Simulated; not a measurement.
# Si_i (6-fold void) in SiC (P6_3mc), charge +4

Wanted: the geometry of Si_i (6-fold void) at charge +4 in SiC (P6_3mc), and the states that it brings. We take a cell of 108 host atoms with 1 Si put in.

Calculated with an electronic-structure code; plane-wave PAW DFT, r2SCAN; relaxation and single points of a defect supercell at fixed charge in a uniform background.

### 1. Starting point

The cell holds 109 atoms: 55 Si and 54 C. Cell: a = 9.236 Å, b = 9.236 Å, c = 15.108 Å, α = 90.0°, β = 90.0°, γ = 120.0°. It derives from SiC (space group P6_3mc). Nearest the centre at fractional (0.111, 0.222, 0.437): Si109 at 0.00 Å, Si5 at 2.01 Å, Si53 at 2.01 Å, Si17 at 2.01 Å, C8 at 2.01 Å, C56 at 2.01 Å, C20 at 2.01 Å, Si74 at 2.37 Å. The cell carries charge +4.

Known beforehand: the electronic dielectric constant, (7.09, 7.09, 7.35), and the static one, (10.43, 10.43, 10.95), computed on the host (DFPT, PBEsol, on the r2SCAN cell), and a cell off the functional's own equilibrium shifts the ionic part.

The cell's shortest repeat is 9.2 Å.

### 2. Geometry, r2SCAN

Each atom starts 0.05 Å or so off its site in a random direction: a symmetric start keeps its symmetry, and would miss off-centre moves and Jahn–Teller distortions. Forces are taken at one point at (¼, ¼, ¼). The cell holds 4 electrons fewer than the neutral one, with a uniform background that keeps it neutral on the whole.

Contents of qp4.relax/input.yaml:

```yaml
crystal:
  lattice:
    - [3.07866498, 0.0, 0.0]
    - [-1.53933249, 2.66620208, 0.0]
    - [0.0, 0.0, 15.1078644]
  atoms:
    - { symbol: Si, position: [0.33333333, 0.66666667, 0.8329854] }
    - { symbol: Si, position: [0.66666667, 0.33333333, 0.3329854] }
    - { symbol: Si, position: [0.66666667, 0.33333333, 0.66650102] }
    - { symbol: Si, position: [0.33333333, 0.66666667, 0.16650102] }
    - { symbol: Si, position: [0.0, 0.0, 0.49972248] }
    - { symbol: Si, position: [0.0, 0.0, 0.99972248] }
    - { symbol: C, position: [0.0, 0.0, 0.87436694] }
    - { symbol: C, position: [0.0, 0.0, 0.37436694] }
    - { symbol: C, position: [0.33333333, 0.66666667, 0.70799668] }
    - { symbol: C, position: [0.66666667, 0.33333333, 0.20799668] }
    - { symbol: C, position: [0.66666667, 0.33333333, 0.54152848] }
    - { symbol: C, position: [0.33333333, 0.66666667, 0.04152848] }
  supercell: [3, 3, 1]
  defects:
    - { interstitial: { symbol: Si, position: [0.111111, 0.222222, 0.437048] } }
total_charge: 4
basis:
  ecutwfc: 500
  xc_grid: 2
hamiltonian:
  xc: r2scan
  pseudopotentials: { kind: paw, paw: { folder: soft_1 } }
kpoints:
  mp_grid: { grid: [1, 1, 1], shift: [0.25, 0.25, 0.25] }
scf:
  occupations: { method: fixed }
  max_iter: 80
output:
  forces: true
  charged_corrections:
    epsilon: [7.09, 7.09, 7.35]
    static_epsilon: [10.43, 10.43, 10.95]
relax:
  f_tol: 0.02
  max_steps: 80
  random_displacement: { amplitude: 0.05, seed: 5211 }
checkpoint:
  write: "../qp4.relax.run"
  compress: false
  write_wavefunctions: true
  write_every: 100000
```

Started as:

```console
> dft run input.yaml --threads 4 --pin off --max-ram 15073MiB --backend cpu --events-out ev --progress --plain --runs-dir out
```

Numbers of over 12 decimals in the logs are rounded to 6 here.

Log:

```text
[... repeated set-up lines and file paths are left out, and long positions are rounded to six places ...]
Engine: dft, aarch64-unknown-linux-gnu
Pseudopotentials: kind: paw
Pseudopotential: Si, paw, valence charge 4, recommended cutoff 500 eV (meta_gga), soft_1/Si.paw
Pseudopotential: C, paw, valence charge 4, recommended cutoff 500 eV (meta_gga), soft_1/C.paw
Functional definition: r2SCAN
  parameter k0 = 0.174
  parameter k1 = 0.065
  parameter a1 = 4.9479
  exchange = r2scan_x(k0 = k0, k1 = k1, a1 = a1)
  correlation = r2scan_c
Crystal: 109 atoms, lattice volume = 1116.095 Å³
Basis set: ecut = 500 eV, 28399 PW (Γ), exchange–correlation on 144×144×240 points (8 copies of the dense FFT grid, shifted against one another)
Bands: 325, of which v1, the nominal top of the filled ones, is band 216 counted from 1 (215 counted from 0)
Symmetry: 1 space group operations
k-points: 1
Non-local potential: Si, projectors of the file, l = 0: 2, l = 1: 2, l = 2: 1
Non-local potential: C, projectors of the file, l = 0: 2, l = 1: 2, l = 2: 1
PAW form: soft (Blöchl's): semilocal exchange-correlation on the pseudo side does not see the compensation charge
PAW frozen core: Si, regenerated for the run's functional (the file was generated under x = pbe(κ = 0.804, μ = 0.219515), c = pbe(β = 0.066725))
PAW frozen core: C, regenerated for the run's functional (the file was generated under x = pbe(κ = 0.804, μ = 0.219515), c = pbe(β = 0.066725))
PAW one-centre angular grid: Si, 302 points (default); XC on 160 Gauss nodes
PAW one-centre angular grid: C, 302 points (default); XC on 219 of its mesh's 2255 points in the sphere
Initial density: superposition of atomic densities (chi_scale 0.1, normalization cell, long waves kept (reshape's long-wave potential 0.13 eV rms))
Initial wavefunctions: pseudopotential atomic-orbital guess
Functional: x = r2scan, c = r2scan; τ floored in thin density (d = 2e-4 eV/Å³)
SCF iter   1: F=—  HF=-48865.490784 eV  |F-HF|=—  |Δ(HF+E_count)|=         —  Δρ=1.35e-1  dr2=2.60e2  dr2_τ=2.75e1  ethr=3.10e-3  ⟨swp⟩=5.0  Hψ=1124  notcnv=0  defer=103
preconditioner: auto → Resta (q_TF=auto, 2.329 Å⁻¹)  ε∞=3.9  [insulator: Δε(μ)=1.542 eV  Ē_g=13.613 eV  n_scr=244 (ndim 8)  ℏωp=23.1 eV  f_vac=0.000  ε∞_Penn≈3.9]
SCF iter   2: F=—  HF=-48801.148058 eV  |F-HF|=—  |Δ(HF+E_count)|=    6.43e1  Δρ=4.93e-2  dr2=3.47e1  dr2_τ=3.23e0  ethr=3.10e-3  ⟨swp⟩=3.0  Hψ=681  notcnv=0  defer=107
SCF iter   3: F=—  HF=-48804.198075 eV  |F-HF|=—  |Δ(HF+E_count)|=    3.05e0  Δρ=2.43e-2  dr2=1.74e1  dr2_τ=3.19e-1  ethr=3.10e-3  ⟨swp⟩=4.0  Hψ=511  notcnv=0  defer=106
SCF iter   4: F=—  HF=-48802.534633 eV  |F-HF|=—  |Δ(HF+E_count)|=    1.66e0  Δρ=1.33e-2  dr2=3.30e0  dr2_τ=4.62e-2  ethr=3.10e-3  ⟨swp⟩=4.0  Hψ=626  notcnv=0  defer=105
SCF iter   5: F=—  HF=-48803.779483 eV  |F-HF|=—  |Δ(HF+E_count)|=    1.24e0  Δρ=1.14e-2  dr2=1.42e1  dr2_τ=7.11e-2  ethr=7.63e-4  ⟨swp⟩=4.0  Hψ=393  notcnv=0  defer=107  recentre
SCF iter   6: F=—  HF=-48802.571394 eV  |F-HF|=—  |Δ(HF+E_count)|=    1.21e0  Δρ=3.91e-3  dr2=1.02e0  dr2_τ=4.27e-3  ethr=7.63e-4  ⟨swp⟩=3.0  Hψ=340  notcnv=0  defer=106
SCF iter   7: F=—  HF=-48802.509574 eV  |F-HF|=—  |Δ(HF+E_count)|=   6.18e-2  Δρ=2.27e-3  dr2=5.29e-1  dr2_τ=1.62e-3  ethr=2.36e-4  ⟨swp⟩=2.0  Hψ=225  notcnv=0  defer=107
SCF iter   8: F=—  HF=-48802.465642 eV  |F-HF|=—  |Δ(HF+E_count)|=   4.39e-2  Δρ=1.52e-3  dr2=2.13e-1  dr2_τ=1.37e-3  ethr=1.22e-4  ⟨swp⟩=3.0  Hψ=227  notcnv=0  defer=107
SCF iter   9: F=—  HF=-48802.511880 eV  |F-HF|=—  |Δ(HF+E_count)|=   4.62e-2  Δρ=8.23e-3  dr2=6.83e0  dr2_τ=3.40e-2  ethr=4.94e-5  ⟨swp⟩=3.0  Hψ=228  notcnv=0  defer=107  recentre
SCF iter  10: F=—  HF=-48802.462675 eV  |F-HF|=—  |Δ(HF+E_count)|=   4.92e-2  Δρ=1.36e-3  dr2=1.76e-1  dr2_τ=9.36e-4  ethr=4.94e-5  ⟨swp⟩=3.0  Hψ=227  notcnv=0  defer=107
SCF iter  11: F=—  HF=-48802.460359 eV  |F-HF|=—  |Δ(HF+E_count)|=   2.32e-3  Δρ=3.86e-3  dr2=1.43e0  dr2_τ=7.82e-3  ethr=4.07e-5  ⟨swp⟩=1.0  Hψ=224  notcnv=0  defer=107  recentre
SCF iter  12: F=—  HF=-48802.457917 eV  |F-HF|=—  |Δ(HF+E_count)|=   2.44e-3  Δρ=2.16e-3  dr2=4.32e-1  dr2_τ=2.42e-3  ethr=4.07e-5  ⟨swp⟩=1.0  Hψ=333  notcnv=0  defer=107
SCF iter  13: F=—  HF=-48802.457435 eV  |F-HF|=—  |Δ(HF+E_count)|=   4.83e-4  Δρ=9.70e-4  dr2=9.31e-2  dr2_τ=9.52e-4  ethr=4.07e-5  ⟨swp⟩=1.0  Hψ=224  notcnv=0  defer=106
SCF iter  14: F=—  HF=-48802.456245 eV  |F-HF|=—  |Δ(HF+E_count)|=   1.19e-3  Δρ=6.46e-4  dr2=3.55e-2  dr2_τ=5.40e-4  ethr=2.15e-5  ⟨swp⟩=1.0  Hψ=224  notcnv=0  defer=105
SCF iter  15: F=—  HF=-48802.456573 eV  |F-HF|=—  |Δ(HF+E_count)|=   3.28e-4  Δρ=1.37e-3  dr2=1.77e-1  dr2_τ=4.81e-4  ethr=8.23e-6  ⟨swp⟩=1.0  Hψ=224  notcnv=0  defer=104  recentre
SCF iter  16: F=—  HF=-48802.456000 eV  |F-HF|=—  |Δ(HF+E_count)|=   5.73e-4  Δρ=3.80e-5  dr2=9.87e-5  dr2_τ=2.74e-5  ethr=8.23e-6  ⟨swp⟩=1.0  Hψ=224  notcnv=0  defer=102
SCF iter  17: F=—  HF=-48802.455575 eV  |F-HF|=—  |Δ(HF+E_count)|=   4.25e-4  Δρ=1.32e-4  dr2=1.70e-3  dr2_τ=6.90e-6  ethr=2.28e-8  ⟨swp⟩=2.0  Hψ=383  notcnv=0  defer=102
SCF iter  18: F=—  HF=-48802.455566 eV  |F-HF|=—  |Δ(HF+E_count)|=   9.04e-6  Δρ=2.86e-5  dr2=7.76e-5  dr2_τ=1.81e-7  ethr=2.28e-8  ⟨swp⟩=1.0  Hψ=224  notcnv=0  defer=102
SCF iter  19: F=—  HF=-48802.455566 eV  |F-HF|=—  |Δ(HF+E_count)|=   4.24e-8  Δρ=1.77e-5  dr2=2.91e-5  dr2_τ=6.27e-8  ethr=1.80e-8  ⟨swp⟩=1.0  Hψ=224  notcnv=0  defer=102
SCF iter  20: F=—  HF=-48802.455566 eV  |F-HF|=—  |Δ(HF+E_count)|=   3.53e-8  Δρ=1.18e-5  dr2=1.31e-5  dr2_τ=5.04e-8  ethr=6.74e-9  ⟨swp⟩=1.0  Hψ=224  notcnv=0  defer=102
SCF iter  21: F=-48802.455565 eV  HF=-48802.455566 eV  |F-HF|=6.56e-7  |Δ(HF+E_count)|=   4.15e-8  Δρ=2.65e-6  dr2=6.90e-7  dr2_τ=1.73e-9  ethr=2.31e-9  ⟨swp⟩=3.0  Hψ=547  notcnv=0
SCF 1 converged in 21 iterations: F = -48802.455565 eV  dr2 = 6.90e-7
  greatest PAW one-centre occupation: 0.676 electrons in one spin orbital (limit 2), on the C atom at site 19 (counted from 0), in its partial waves of l = 0
relax step   1: F+E_penalty+E_count = -48802.45556545 eV  Δ(F+E_penalty+E_count) = +0.000e0 eV  max|allowed force component| = 5.788e0 eV/Å  Δτ_max = 0.0000 Å  (21 SCF iters, dr2 threshold 1.00e-5 eV, accepted)
[... the SCF cycles and remarks between the steps are left out from here to the last step ...]
relax step   2: F+E_penalty+E_count = -48808.76862290 eV  Δ(F+E_penalty+E_count) = -6.313e0 eV  max|allowed force component| = 2.047e0 eV/Å  Δτ_max = 0.1485 Å  (6 SCF iters, dr2 threshold 1.00e-4 eV, accepted)
relax step   3: F+E_penalty+E_count = -48810.23751798 eV  Δ(F+E_penalty+E_count) = -1.469e0 eV  max|allowed force component| = 4.613e-1 eV/Å  Δτ_max = 0.2000 Å  (6 SCF iters, dr2 threshold 1.00e-4 eV, accepted)
relax step   4: F+E_penalty+E_count = -48810.23667507 eV  Δ(F+E_penalty+E_count) = +8.429e-4 eV  max|allowed force component| = 1.233e0 eV/Å  Δτ_max = 0.1943 Å  (6 SCF iters, dr2 threshold 1.33e-5 eV, rejected (line search))
relax step   5: F+E_penalty+E_count = -48810.36231512 eV  Δ(F+E_penalty+E_count) = -1.248e-1 eV  max|allowed force component| = 8.194e-2 eV/Å  Δτ_max = 0.0517 Å  (7 SCF iters, accepted)
relax step   6: F+E_penalty+E_count = -48810.35482724 eV  Δ(F+E_penalty+E_count) = +7.488e-3 eV  max|allowed force component| = 9.442e-2 eV/Å  Δτ_max = 0.0304 Å  (6 SCF iters, dr2 threshold 4.20e-7 eV, rejected (line search))
relax step   7: F+E_penalty+E_count = -48810.36432968 eV  Δ(F+E_penalty+E_count) = -2.015e-3 eV  max|allowed force component| = 6.289e-2 eV/Å  Δτ_max = 0.0120 Å  (6 SCF iters, accepted)
relax step   8: F+E_penalty+E_count = -48810.36452636 eV  Δ(F+E_penalty+E_count) = -1.967e-4 eV  max|allowed force component| = 4.215e-2 eV/Å  Δτ_max = 0.0035 Å  (5 SCF iters, accepted)
relax step   9: F+E_penalty+E_count = -48810.36499292 eV  Δ(F+E_penalty+E_count) = -4.666e-4 eV  max|allowed force component| = 2.909e-3 eV/Å  Δτ_max = 0.0015 Å  (4 SCF iters, dr2 threshold 7.98e-7 eV, accepted)
iter 1 solved again at ethr=3.97e-11 eV; its pass at ethr=3.10e-3 eV (dr2=1.72e-7 eV) is discarded
SCF iter   1: F=—  HF=-48810.364993 eV  |F-HF|=—  |Δ(HF+E_count)|=         —  Δρ=3.96e-6  dr2=1.71e-7  dr2_τ=6.96e-9  ethr=3.97e-11  ⟨swp⟩=1.0  Hψ=732  notcnv=0  defer=104
SCF iter   2: F=-48810.364993 eV  HF=-48810.364993 eV  |F-HF|=1.28e-8  |Δ(HF+E_count)|=   2.55e-8  Δρ=2.40e-6  dr2=6.07e-8  dr2_τ=1.17e-9  ethr=2.31e-11  ⟨swp⟩=2.0  Hψ=928  notcnv=0
SCF 10 converged in 2 iterations: F = -48810.364993 eV  dr2 = 6.07e-8
relax step  10: F+E_penalty+E_count = -48810.36499295 eV  Δ(F+E_penalty+E_count) = -3.099e-8 eV  max|allowed force component| = 2.915e-3 eV/Å  Δτ_max = 0.0000 Å  (2 SCF iters, accepted)
NSCF: frozen V_eff on 1 k-points
the band table was solved once a step of the walk had ended and its energy, with any forces and stress, was formed, with the checks that follow a solve (1716 applications of the Hamiltonian). They found nothing against the state; [...]
iter 1 solved again at ethr=1.41e-11 eV; its pass at ethr=3.10e-3 eV (dr2=6.07e-8 eV) is discarded
SCF iter   1: F=—  HF=-48810.364993 eV  |F-HF|=—  |Δ(HF+E_count)|=         —  Δρ=2.40e-6  dr2=6.07e-8  dr2_τ=1.17e-9  ethr=1.41e-11  ⟨swp⟩=1.0  Hψ=903  notcnv=0
SCF iter   2: F=-48810.364993 eV  HF=-48810.364993 eV  |F-HF|=6.05e-9  |Δ(HF+E_count)|=   1.30e-8  Δρ=1.52e-6  dr2=2.51e-8  dr2_τ=3.58e-10  ethr=1.41e-11  ⟨swp⟩=3.0  Hψ=676  notcnv=0
SCF 11 converged in 2 iterations: F = -48810.364993 eV  dr2 = 2.51e-8
NSCF: frozen V_eff on 1 k-points
the band table was solved once a step of the walk had ended and its energy, with any forces and stress, was formed, with the checks that follow a solve (1055 applications of the Hamiltonian). They found nothing against the state; [...]
SCF converged after 2 iterations
Free energy (F): -48810.364993 eV
Harris-Foulkes:  -48810.364993 eV  (|F-HF|=6.05e-9)
Internal energy: -48810.364993 eV  (E = F + TS)
E sigma→0 (E₀):  -48810.364993 eV
Fermi energy:    9.475846 eV
--- Per-component energies (eV) ---
  E_band       = 1402.845186
  E_kinetic    = 7204.316992
  E_local      = -5103.687942  (includes V_loc(G=0)·N_el)
  E_nonlocal   = 2388.586048
  E_hartree    = 1742.454828
  E_xc         = -5495.222876
  E_vxc        = -6363.825447  (∫ρ·V_xc dr)
  E_paw        = -33989.437625  (= ΣΔE_a)
  E_vpaw       = -503.142482  (= ΣTr[D̂ρ^β])
  E_aug_tail   = 0.000818  (compensation charges beyond the density's cutoff)
  E_vtau       = 295.687475  (kinetic-family band-sum trace: ∫τ·v_τ [+ j·A + Jᵃ·Aᵃ] dr)
  E_ewald      = -15551.833626
  E_core_change = -5.541610  (= ΣΔE_core)
  E_smearing   = -0.000000  (= −TS)
  E_closure    = 0.000000  (closes the sum)
  E_deformation_potential = 73.226158  (in the stress; not in F)
  Σ components = -48810.364993   (vs F -48810.364993, Δ=0.00e0)
--- Forces (eV/Å), atoms counted from 1 ---
  atom   1  Si    -0.00059982     0.00049493     0.00154683
  atom   2  Si    -0.00033708    -0.00048167    -0.00101338
  [... 2 atoms left out ...]
  atom   5  Si    -0.00075728    -0.00190943     0.00039754
  [... 2 atoms left out ...]
  atom   8  C      0.00102167    -0.00164348     0.00018073
  [... 5 atoms left out ...]
  atom  14  Si    -0.00005238     0.00086967    -0.00152686
  [... 2 atoms left out ...]
  atom  17  Si    -0.00149090     0.00080208    -0.00046607
  [... 2 atoms left out ...]
  atom  20  C     -0.00103041    -0.00046669     0.00123055
  [... 32 atoms left out ...]
  atom  53  Si     0.00120431     0.00086289     0.00051310
  [... 2 atoms left out ...]
  atom  56  C      0.00092013    -0.00011865     0.00060933
  [... 17 atoms left out ...]
  atom  74  Si    -0.00128944     0.00013466    -0.00100189
  [... 34 atoms left out ...]
  atom 109  Si     0.00075155     0.00109240     0.00012408
  max |Σ_I F_I| component: 2.00e-2 eV/Å
--- Charged-cell corrections in eV (Makov–Payne, q = +4.000 e, ε = [10.430, 10.430, 10.950]) ---
  F (periodic)     = -48810.364993  (uncorrected; the corrections below are reported, never added to it)
  E_corr1          = +2.664363  (monopole, q²α_M/2ε̄L, of the cell on which ε is isotropic)
  F Makov-Payne    = -48807.700630  (F + E_corr1; no measured alignment; for a localised charge, not one spread in a band: unchecked)
  no potential alignment in this run, which stands beside a crystal: run the host's input off dft write-host-input, and read the two finished runs by dft place-levels (neither reads a slab, a wire or a sheet, whose cell leaves a vacuum)
--- Band table (eV) ---
  k-point 0: bands = ["-7.8175", "-6.3759", "-6.0885", "-5.9649", [... 317 left out ...] "18.2172", "18.2413", "18.2890", "18.3272"]
--- Relaxed structure (10 steps of the walk, 8 accepted, 0 SCFs on fresh bases) ---
  F+E_penalty+E_count = -48810.36499295 eV   max|allowed force component| = 2.915e-3 eV/Å
  atoms:
    - { symbol: Si, position: [0.111286, 0.221512, 0.835195] }
    - { symbol: Si, position: [0.230389, 0.102274, 0.324033] }
    [... 2 atoms left out ...]
    - { symbol: Si, position: [-0.007393, -0.013284, 0.511418] }
    [... 2 atoms left out ...]
    - { symbol: C, position: [0.002930, 0.008178, 0.375484] }
    [... 5 atoms left out ...]
    - { symbol: Si, position: [0.231197, 0.463669, 0.323802] }
    [... 2 atoms left out ...]
    - { symbol: Si, position: [-0.007267, 0.340315, 0.511658] }
    [... 2 atoms left out ...]
    - { symbol: C, position: [0.002842, 0.330037, 0.375351] }
    [... 32 atoms left out ...]
    - { symbol: Si, position: [0.346388, 0.340394, 0.511437] }
    [... 2 atoms left out ...]
    - { symbol: C, position: [0.324542, 0.329659, 0.375505] }
    [... 17 atoms left out ...]
    - { symbol: Si, position: [0.869045, 0.101499, 0.323786] }
    [... 34 atoms left out ...]
    - { symbol: Si, position: [0.109779, 0.222991, 0.419594] }
```

Run time: 4.7 min. Hardware: 4 threads of Arm Neoverse V2, shared host; peak memory 3 GiB; 18 min of CPU time.

Relaxation path:

```csv
step,energy less that of the first step (eV),largest force component (eV/Å)
1,0.0000,5.7883
2,-6.3131,2.0468
3,-7.7820,0.4613
4,-7.7811,1.2333
5,-7.9068,0.0819
6,-7.8993,0.0944
7,-7.9088,0.0629
8,-7.9090,0.0421
9,-7.9094,0.0029
10,-7.9094,0.0029
```

Relaxation steps 4, 6 were tried and not accepted.

The atoms that moved most (Å, from the sites as typed, ahead of the random displacement, the mean shift of all atoms taken out):

```csv
atom,dx,dy,dz,length
Si109,-0.014,0.008,-0.266,0.267
Si74,-0.137,-0.075,-0.142,0.211
Si17,-0.098,0.058,0.178,0.211
Si14,-0.004,0.155,-0.142,0.210
Si53,0.090,0.058,0.174,0.204
Si5,-0.005,-0.105,0.174,0.203
Si2,0.118,-0.069,-0.138,0.194
Si15,0.002,-0.002,0.071,0.071
```

The largest force component ends at 0.0029 eV/Å, within the tolerance of 0.02 eV/Å. The energy fell by 7.91 eV, counted from the randomly displaced start.

Neighbours of Si109 at the end:

```csv
atom,distance (Å)
C20,1.837
C56,1.842
C8,1.843
Si17,2.334
Si5,2.344
Si53,2.347
Si14,2.408
Si74,2.409
Si2,2.410
```

(Continued in part 2 of 2.)

[Logs are printed without paths, hosts, clocks, repeated set-up lines and the standing remarks that a program may print on its own settings, such as how far it seeks lower states.]

[Hosts, paths, dates, database ids (printed as entryN), source tags and the programs' standing remarks are cut or masked in the printed files.]

[A defect's name tells the site on which it was built; relaxed atoms can leave that site.]

[For some hosts the program warned that the k-mesh of the response run may be too coarse for force constants and the static dielectric constant; such warnings are not shown here.]
